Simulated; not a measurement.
# Angle-resolved view of the (110) face of CsCl-type CsI (12-atom slab), part 3 of 3

Aim: the bands that angle-resolved photoemission would see on the (110) face of CsCl-type CsI (12-atom slab), and the vacuum level. Spin–orbit coupling is left out of the bands unless a step names it.

DFT, PBE, plane-wave PAW, default files, scalar-relativistic (the session's first sound run).

So far, gap on the k-mesh (eV): step 2 (the crystal that the slab is cut from) 3.89.

### Step 5. With LDA

This step: DFT, LDA, plane-wave PAW, default files, scalar-relativistic.

The run is repeated with LDA on the same cell, to see how much the levels hang on the functional.

Input file input.yaml:

```yaml
crystal:
  lattice:
    - [4.5667, 0.0, 0.0]
    - [0.0, 6.4582890753, 0.0]
    - [0.0, 0.0, 30.1457226882]
  atoms:
    - { symbol: Cs, position: [1.0, 0.0, 0.7727358509] }
    - { symbol: I, position: [0.5, 0.5, 0.7753648218] }
    - { symbol: Cs, position: [1.0, 0.5, 0.6657304588] }
    - { symbol: I, position: [0.5, 0.0, 0.6644615884] }
    - { symbol: Cs, position: [1.0, 0.0, 0.553558917] }
    - { symbol: I, position: [0.5, 0.5, 0.553558917] }
    - { symbol: Cs, position: [1.0, 0.5, 0.446441083] }
    - { symbol: I, position: [0.5, 0.0, 0.446441083] }
    - { symbol: Cs, position: [1.0, 0.0, 0.3342695412] }
    - { symbol: I, position: [0.5, 0.5, 0.3355384116] }
    - { symbol: Cs, position: [1.0, 0.5, 0.2272641491] }
    - { symbol: I, position: [0.5, 0.0, 0.2246351782] }
kpoints:
  mp_grid: { grid: [6, 4, 1] }
scf:
  occupations: { method: fermi_dirac, width: 0.02 }
  n_extra_bands: 30
hamiltonian:
  xc: lda
  pseudopotentials: { kind: paw }
output:
  forces: true
  write_potential: true
  volumetric_format: []
  eigenstates:
    kpoints:
      - [0.5, 0.0, 0.0]
      - [0.45, 0.0, 0.0]
      - [0.4, 0.0, 0.0]
      - [0.35, 0.0, 0.0]
      - [0.3, 0.0, 0.0]
      - [0.25, 0.0, 0.0]
      # [... 28 more points ...]
      - [0.5, 0.125, 0.0]
      - [0.5, 0.0625, 0.0]
    e_range: [-8.0, 6.0]
    unfold:
      supercell_matrix: [[1, 0, 0], [0, 1, 0], [0, 0, 1]]
      layers:
        axis: 3
        edges: [0.094227, 0.280766, 0.443868, 0.556132, 0.719233, 0.908052]
```

The run is started by

```bash
dft run input.yaml --threads 4 --pin off --max-ram 14336MiB --backend cpu --events-out ev --progress --plain --runs-dir out
```

Numbers of over 12 decimals in the logs are rounded to 6 here.

Output:

```text
[...]
Crystal: 12 atoms, lattice volume = 889.090 Å³
Basis set: ecut = 420 eV, 17399 PW (Γ)
Bands: 108, of which v1, the nominal top of the filled ones, is band 78 counted from 1 (77 counted from 0)
Symmetry: 8 space group operations
[...]
k-points: 12 of 24
[...]
SCF iter   1: F=—  HF=-77182.326849 eV  |F-HF|=—  |Δ(HF+E_count)|=         —  Δρ=2.92e-3  dr2=7.00e-2  ethr=1.77e-3  ⟨swp⟩=11.6  Hψ=7467  notcnv=0  defer=95
[...]
SCF iter   7: F=-77182.313100 eV  HF=-77182.313100 eV  |F-HF|=6.94e-9  |Δ(HF+E_count)|=   2.54e-8  Δρ=1.52e-6  dr2=2.35e-8  ethr=6.41e-11  ⟨swp⟩=23.1  Hψ=12387  notcnv=0
SCF 1 converged in 7 iterations: F = -77182.313100 eV  dr2 = 2.35e-8
[...]
SCF converged after 7 iterations
Free energy (F): -77182.313100 eV
[...]
Internal energy: -77182.313100 eV  (E = F + TS)
E sigma→0 (E₀):  -77182.313100 eV
Fermi energy:    2.304399 eV
[...]
--- Forces (eV/Å), atoms counted from 1 ---
  atom   1  Cs     0.00000000     0.00000000    -0.18183183
  atom   2  I      0.00000000    -0.00000000    -0.19066702
  atom   3  Cs     0.00000000     0.00000000    -0.00080134
  atom   4  I     -0.00000000     0.00000000     0.03240157
  atom   5  Cs    -0.00000000    -0.00000000     0.02372368
  atom   6  I     -0.00000000    -0.00000000     0.04257833
  atom   7  Cs     0.00000000     0.00000000    -0.02372368
  atom   8  I      0.00000000     0.00000000    -0.04257833
  atom   9  Cs    -0.00000000    -0.00000000     0.00080134
  atom  10  I      0.00000000    -0.00000000    -0.03240157
  atom  11  Cs    -0.00000000    -0.00000000     0.18183183
  atom  12  I     -0.00000000     0.00000000     0.19066702
  max |Σ_I F_I| component: 5.55e-17 eV/Å
--- Band table (eV; the first three rows and the last of 12) ---
  k-point 0: bands = [... 74 lower, 0.4086, 0.4699, 0.7070, 0.7079, 3.8850, 4.0695, 4.4852, 4.5619, ... 26 higher]
  k-point 1: bands = [... 74 lower, 0.3658, 0.4066, 0.6517, 0.6523, 4.4469, 4.5062, 4.8233, 4.8985, ... 26 higher]
  k-point 2: bands = [... 74 lower, 0.3356, 0.3356, 0.5988, 0.5988, 4.9700, 4.9700, 5.3269, 5.3269, ... 26 higher]
  k-point 11: bands = [... 74 lower, 0.2706, 0.2706, 0.4289, 0.4289, 4.6279, 4.6279, 5.0063, 5.0063, ... 26 higher]
```

The job ended after 1.7 min (4 threads of Arm Neoverse V1, shared host; peak memory 3 GiB).

Numbers from this step:

* free energy: -77182.3131 eV
* Fermi energy: 2.304 eV
* gap on the k-mesh: 3.177 eV
* ionisation potential, upper face: 5.134 eV
* upper vacuum level less the lowest empty level (Kohn–Sham affinity): 1.957 eV
* ionisation potential, lower face: 5.134 eV

A(k,E), total over k along the path and E. Zero: valence-band maximum.

Ten even steps from '0' (0.0 eV⁻¹) to '9' (16.7 eV⁻¹), each cell a mean:
```
5677744444443456667677543321111257875
5556677655555533455544689876667898655
6777864421111234555556765566766555666
5444356554445445566777766555555555555
0001233565555665533222123344443321000
0000001223333321000000000001110000000
0000000001111000000000000000000000000
0000000000000000000000000000000000000
0000000000000000000000000000000000000
0000000000000000000000000000000000000
0000000000000000000000000000000000000
0000000012222222221110000000000000000
4445568998888888888899876666655555544
6678998665555544333334579999999887666
5542100000000112333332210000111223455
0000000000000000000000000000000000000
0000000000000000000000000000000000000
0000000000000000000000000000000000000
0000000000000000000000000000000000000
0000000000000000000000000000000000000
0000000000000000000000000000000000000
0000000000000000000000000000000000000
```
Columns: k along the path (Å⁻¹) from 0 to 2.35 (not evenly spaced); rows upwards: E (eV) from -6.10 to 6.93.

Peaks of A(k,E) at the labelled points: for each region the eleven nearest the zero at most, each over 6 % of that point's highest, and the highest may be left out; weight and spread sum the levels within three half widths or 0.3 eV, so near peaks share levels. Peaks of the spectral function, the first 40 of 132 rows:

| point | weight on | E (eV) | A (1/eV) | weight near the peak | rms spread of levels (eV) |
| --- | --- | --- | --- | --- | --- |
| X | total | -1.44 | 18.99 | 9 | 0.152 |
| X | total | -1.26 | 15.67 | 9 | 0.128 |
| X | total | -0.76 | 10.12 | 5 | 0.139 |
| X | total | -0.5 | 9.735 | 6 | 0.16 |
| X | total | -0.38 | 10.37 | 4 | 0.087 |
| X | total | 5 | 16.34 | 6 | 0.085 |
| X | total | 5.52 | 15.72 | 7 | 0.168 |
| X | total | 5.84 | 13.66 | 6 | 0.147 |
| X | total | 6.42 | 10.69 | 5 | 0.131 |
| X | total | 6.6 | 10.81 | 5 | 0.154 |
| X | total | 6.92 | 12.4 | 7 | 0.185 |
| X | top | -1.24 | 4.425 | 1.448 | 0.08 |
| X | top | -0.86 | 2.072 | 1.096 | 0.183 |
| X | top | -0.74 | 2.049 | 0.869 | 0.124 |
| X | top | -0.36 | 2.777 | 0.794 | 0.069 |
| X | top | 5 | 4.624 | 1.463 | 0.064 |
| X | top | 5.52 | 2.672 | 1.378 | 0.18 |
| X | top | 5.82 | 2.736 | 1.29 | 0.167 |
| X | top | 6.28 | 1.182 | 0.473 | 0.166 |
| X | top | 6.42 | 1.306 | 0.701 | 0.141 |
| X | top | 6.6 | 1.749 | 0.692 | 0.147 |
| X | top | 6.94 | 1.95 | 1.364 | 0.123 |
| X | middle | -1.74 | 1.539 | 1.377 | 0.112 |
| X | middle | -1.46 | 5.417 | 1.759 | 0.118 |
| X | middle | -1.14 | 1.706 | 0.825 | 0.2 |
| X | middle | -0.8 | 1.662 | 0.721 | 0.127 |
| X | middle | -0.52 | 2.506 | 1.005 | 0.125 |
| X | middle | 4.88 | 1.537 | 0.631 | 0.106 |
| X | middle | 4.98 | 1.381 | 0.631 | 0.106 |
| X | middle | 5.52 | 2.786 | 1.144 | 0.147 |
| X | middle | 5.96 | 1.694 | 0.573 | 0.078 |
| X | middle | 6.4 | 2.479 | 0.979 | 0.114 |
| X | middle | 6.92 | 1.409 | 0.601 | 0.18 |
| Γ | total | -1.08 | 12 | 7 | 0.153 |
| Γ | total | -0.8 | 11.85 | 7 | 0.182 |
| Γ | total | -0.58 | 13.64 | 10 | 0.177 |
| Γ | total | -0.36 | 20.67 | 9 | 0.118 |
| Γ | total | 0 | 9.829 | 4 | 0.136 |
| Γ | total | 3.18 | 5.049 | 2 | 0.092 |
| Γ | total | 3.36 | 5.31 | 2 | 0.092 |

From the valence-band maximum. Planar mean, electrostatic potential against z:

| z (Å) | planar mean, electrostatic potential (eV) |
| --- | --- |
| 0 | 5.13 |
| 1 | 5.13 |
| 2 | 5.13 |
| 3 | 5.13 |
| 4 | 5.11 |
| 5 | 4.84 |
| 6 | 0.407 |
| 7 | -2.27 |
| 8 | 3.35 |
| 9 | 2.82 |
| 10 | -2.22 |
| 11 | 1.31 |
| 12 | 4.28 |
| 13 | -1.83 |
| 14 | -1.49 |
| 15 | 4.24 |
| 16 | -0.594 |
| 17 | -2.11 |
| 18 | 3.95 |
| 19 | 2.58 |
| 20 | -2.19 |
| 21 | 1.67 |
| 22 | 3.89 |
| 23 | -2.20 |
| 24 | -0.782 |
| 25 | 4.69 |
| 26 | 5.10 |
| 27 | 5.13 |
| 28 | 5.13 |
| 29 | 5.13 |
| 30 | 5.13 |

Levels are drawn here with a half width of 0.08 eV, so heights of A(k,E) don't compare between steps with other widths.

Side by side:

| quantity | this run | base run | difference |
| --- | --- | --- | --- |
| ionisation potential, upper face (eV) | 5.1337 | 4.911 | 0.223 |
| upper vacuum level less the lowest empty level (Kohn–Sham affinity) (eV) | 1.9566 | 1.4987 | 0.458 |
| gap on the k-mesh (eV) | 3.1771 | 3.4123 | -0.235 |

The two runs differ clearly in the upper vacuum level less the lowest empty level (Kohn–Sham affinity): 1.96 eV against 1.50 eV.

### Step 6. Maps in the surface zone

This step: DFT, PBE, plane-wave PAW, default files, scalar-relativistic.

Analysers record intensity over the zone at fixed energy, so the same weights are taken on a square grid of wave vectors.

Edit input.yaml of step 5 so:

```diff
@@ -24,3 +24,3 @@
 hamiltonian:
-  xc: lda
+  xc: pbe
   pseudopotentials: { kind: paw }
@@ -32,12 +32,12 @@
     kpoints:
-      - [0.5, 0.0, 0.0]
-      - [0.45, 0.0, 0.0]
-      - [0.4, 0.0, 0.0]
-      - [0.35, 0.0, 0.0]
-      - [0.3, 0.0, 0.0]
-      - [0.25, 0.0, 0.0]
-      # [... 28 more points ...]
-      - [0.5, 0.125, 0.0]
-      - [0.5, 0.0625, 0.0]
-    e_range: [-8.0, 6.0]
+      - [0.3800286, 0.1232281, 0.0]
+      - [0.4316929, 0.1232281, 0.0]
+      - [0.4833572, 0.1232281, 0.0]
+      - [-0.4649785, 0.1232281, 0.0]
+      - [-0.4133143, 0.1232281, 0.0]
+      - [-0.36165, 0.1232281, 0.0]
+      # [... 161 more points ...]
+      - [-0.0516643, 0.0, 0.0]
+      - [0.0, 0.0, 0.0]
+    e_range: [-3.0, 1.5]
     unfold:
```

Output:

```text
[...]
Crystal: 12 atoms, lattice volume = 889.090 Å³
Basis set: ecut = 420 eV, 17399 PW (Γ), exchange–correlation on 64×90×432 points (8 copies of the dense FFT grid, shifted against one another)
Bands: 108, of which v1, the nominal top of the filled ones, is band 78 counted from 1 (77 counted from 0)
Symmetry: 8 space group operations
[...]
k-points: 12 of 24
[...]
SCF iter   1: F=—  HF=-79120.101976 eV  |F-HF|=—  |Δ(HF+E_count)|=         —  Δρ=4.83e-4  dr2=1.52e-2  ethr=1.77e-3  ⟨swp⟩=10.8  Hψ=7314  notcnv=0  defer=96
[...]
SCF iter   7: F=-79120.105882 eV  HF=-79120.105882 eV  |F-HF|=2.90e-9  |Δ(HF+E_count)|=   4.11e-8  Δρ=9.63e-7  dr2=1.17e-8  ethr=6.41e-11  ⟨swp⟩=22.4  Hψ=11647  notcnv=0
SCF 1 converged in 7 iterations: F = -79120.105882 eV  dr2 = 1.17e-8
[...]
SCF converged after 7 iterations
Free energy (F): -79120.105882 eV
[...]
Internal energy: -79120.105882 eV  (E = F + TS)
E sigma→0 (E₀):  -79120.105882 eV
Fermi energy:    2.685499 eV
[...]
--- Forces (eV/Å), atoms counted from 1 ---
  atom   1  Cs     0.00000000     0.00000000    -0.00652326
  atom   2  I     -0.00000000    -0.00000000     0.01024942
  atom   3  Cs     0.00000000    -0.00000000    -0.01268969
  atom   4  I     -0.00000000     0.00000000     0.01982213
  atom   5  Cs    -0.00000000    -0.00000000     0.04361151
  atom   6  I     -0.00000000     0.00000000     0.06818156
  atom   7  Cs     0.00000000     0.00000000    -0.04361151
  atom   8  I      0.00000000    -0.00000000    -0.06818156
  atom   9  Cs    -0.00000000     0.00000000     0.01268969
  atom  10  I      0.00000000    -0.00000000    -0.01982213
  atom  11  Cs    -0.00000000    -0.00000000     0.00652326
  atom  12  I      0.00000000     0.00000000    -0.01024942
  max |Σ_I F_I| component: 1.04e-17 eV/Å
--- Band table (eV; the first three rows and the last of 12) ---
  k-point 0: bands = [... 74 lower, 0.6656, 0.7250, 0.9705, 0.9713, 4.3835, 4.5166, 4.9908, 5.0506, ... 26 higher]
  k-point 1: bands = [... 74 lower, 0.6246, 0.6645, 0.9176, 0.9181, 4.8455, 4.8968, 5.2822, 5.3520, ... 26 higher]
  k-point 2: bands = [... 74 lower, 0.5960, 0.5960, 0.8669, 0.8669, 5.2957, 5.2957, 5.7682, 5.7682, ... 26 higher]
  k-point 11: bands = [... 74 lower, 0.5357, 0.5357, 0.6856, 0.6856, 5.1250, 5.1250, 5.4816, 5.4816, ... 26 higher]
```

Run time: 5.9 min. Hardware: 4 threads; peak memory 7.6 GiB; 23 min of CPU time.

This step gave:

```
free energy                                                         : -79120.1059 eV
Fermi energy                                                        : 2.685 eV
gap on the k-mesh                                                   : 3.412 eV
ionisation potential, upper face                                    : 4.911 eV
upper vacuum level less the lowest empty level (Kohn–Sham affinity) : 1.499 eV
ionisation potential, lower face                                    : 4.911 eV
```

A(k, E = -0.30 eV), top over kx and ky. Zero: valence-band maximum; centre [0, 0, 0]; axes [1, 0, 0], [0, 1, 0].

Ten even steps from '_' (0.67 eV⁻¹) to '@' (6.68 eV⁻¹):
```
__......__________@@..______..@@__________......__
__........______..@@__________@@..______........__
....::::....____..@@..______..@@..____....::::....
::::::::::..____..@@..______..@@..____..::::::::::
::::::::::::..__..@@..______..@@..__..::::::::::::
----------::..____%%..______..%%____..::----------
::--------::..____@@..______..@@____..::--------::
::::::::::....__..@@..______..@@..__....::::::::::
..::::::....____..@@..______..@@..____....::::::..
__........______..@@__________@@..______........__
__......__________@@__________@@__________......__
__......__________%%..______..%%__________......__
__........________##..______..##________........__
__......__________%%..______..%%__________......__
__......__________@@__________@@__________......__
__........______..@@__________@@..______........__
..::::::....____..@@..______..@@..____....::::::..
::::::::::....__..@@..______..@@..__....::::::::::
::--------::..____@@..______..@@____..::--------::
----------::..____%%..______..%%____..::----------
::::::::::::..__..@@..______..@@..__..::::::::::::
::::::::::..____..@@..______..@@..____..::::::::::
....::::....____..@@..______..@@..____....::::....
__........______..@@__________@@..______........__
__......__________@@..______..@@__________......__
```
Columns: kx (Å⁻¹) from -0.853 to 0.853; rows upwards: ky (Å⁻¹) from -0.853 to 0.853.

A(k, E = -0.80 eV), top over kx and ky. Zero: valence-band maximum; centre [0, 0, 0]; axes [1, 0, 0], [0, 1, 0].

Values in eV⁻¹, 12 rows by 16 columns, each cell a mean:
```
1.39 1.22 1.25 1.90 3.02 2.50 2.00 1.32 1.32 2.00 2.50 3.02 1.90 1.25 1.22 1.39
2.27 1.58 1.70 3.02 2.59 2.34 2.14 1.92 1.92 2.14 2.34 2.59 3.02 1.70 1.58 2.27
4.05 2.80 2.96 5.01 2.29 1.68 1.14 0.89 0.89 1.14 1.68 2.29 5.01 2.96 2.80 4.05
3.07 2.12 2.27 3.95 2.54 2.10 1.67 1.44 1.44 1.67 2.10 2.54 3.95 2.27 2.12 3.07
1.61 1.26 1.32 2.21 2.81 2.56 2.26 1.65 1.65 2.26 2.56 2.81 2.21 1.32 1.26 1.61
1.89 1.65 1.71 2.27 3.08 2.07 1.94 1.81 1.81 1.94 2.07 3.08 2.27 1.71 1.65 1.89
1.89 1.65 1.71 2.27 3.08 2.07 1.94 1.81 1.81 1.94 2.07 3.08 2.27 1.71 1.65 1.89
1.61 1.26 1.32 2.21 2.81 2.56 2.26 1.65 1.65 2.26 2.56 2.81 2.21 1.32 1.26 1.61
3.07 2.12 2.27 3.95 2.54 2.10 1.67 1.44 1.44 1.67 2.10 2.54 3.95 2.27 2.12 3.07
4.05 2.80 2.96 5.01 2.29 1.68 1.14 0.89 0.89 1.14 1.68 2.29 5.01 2.96 2.80 4.05
2.27 1.58 1.70 3.02 2.59 2.34 2.14 1.92 1.92 2.14 2.34 2.59 3.02 1.70 1.58 2.27
1.39 1.22 1.25 1.90 3.02 2.50 2.00 1.32 1.32 2.00 2.50 3.02 1.90 1.25 1.22 1.39
```
Columns: kx (Å⁻¹) from -0.853 to 0.853; rows upwards: ky (Å⁻¹) from -0.853 to 0.853.

Levels are drawn here with a half width of 0.05 eV, so heights of A(k,E) don't compare between steps with other widths.

In the map at -0.30 eV the intensity peaks 0.81 Å⁻¹ from the map's centre (the map runs past the first zone), and 27 % of the points pass 30 % of that peak; the grid step of 0.07 Å⁻¹ is coarse against sharp contours.

### Step 7. Outcome

| Item | Value |
| --- | --- |
| ionisation potential | 4.91 eV |
| electron affinity (Kohn–Sham) | 1.50 eV |

**Reading.** The valence top of the (110) face of CsCl-type CsI (12-atom slab) lies 4.91 eV below the vacuum and the lowest empty level 1.50 eV. Only the strongest levels a point were stored, too few to count surface states. At 21.2 eV the valence spectrum has its highest listed peaks within 9.15 eV at 0.6 eV (I 5p) and 7.6 eV (Cs 5p). At 1486.7 eV the valence spectrum has its highest listed peaks within 13 eV at 0.7 eV (I 5p), 7.6 eV (Cs 5p) and 10.6 eV (I 5s). The shell named is the one with most of the intensity, cross sections included, not always the one with most states there. With LDA, the ionisation potential moves from 4.91 to 5.13 eV. Spin–orbit coupling is left out, which matters for the heavy atoms here. The affinity uses the Kohn–Sham gap, which is too small, so the true affinity is lower and the true ionisation potential usually higher.

[Logs are printed without paths, hosts, clocks, repeated set-up lines and the standing remarks that a program may print on its own settings, such as how far it seeks lower states.]

[Hosts, paths, dates, database ids (printed as entryN), source tags and the programs' standing remarks are cut or masked in the printed files.]

[Maps of the electrostatic potential energy from the program leave out the sawtooth potential of an applied field or a dipole correction, so their vacuum need not be flat; work functions include it.]
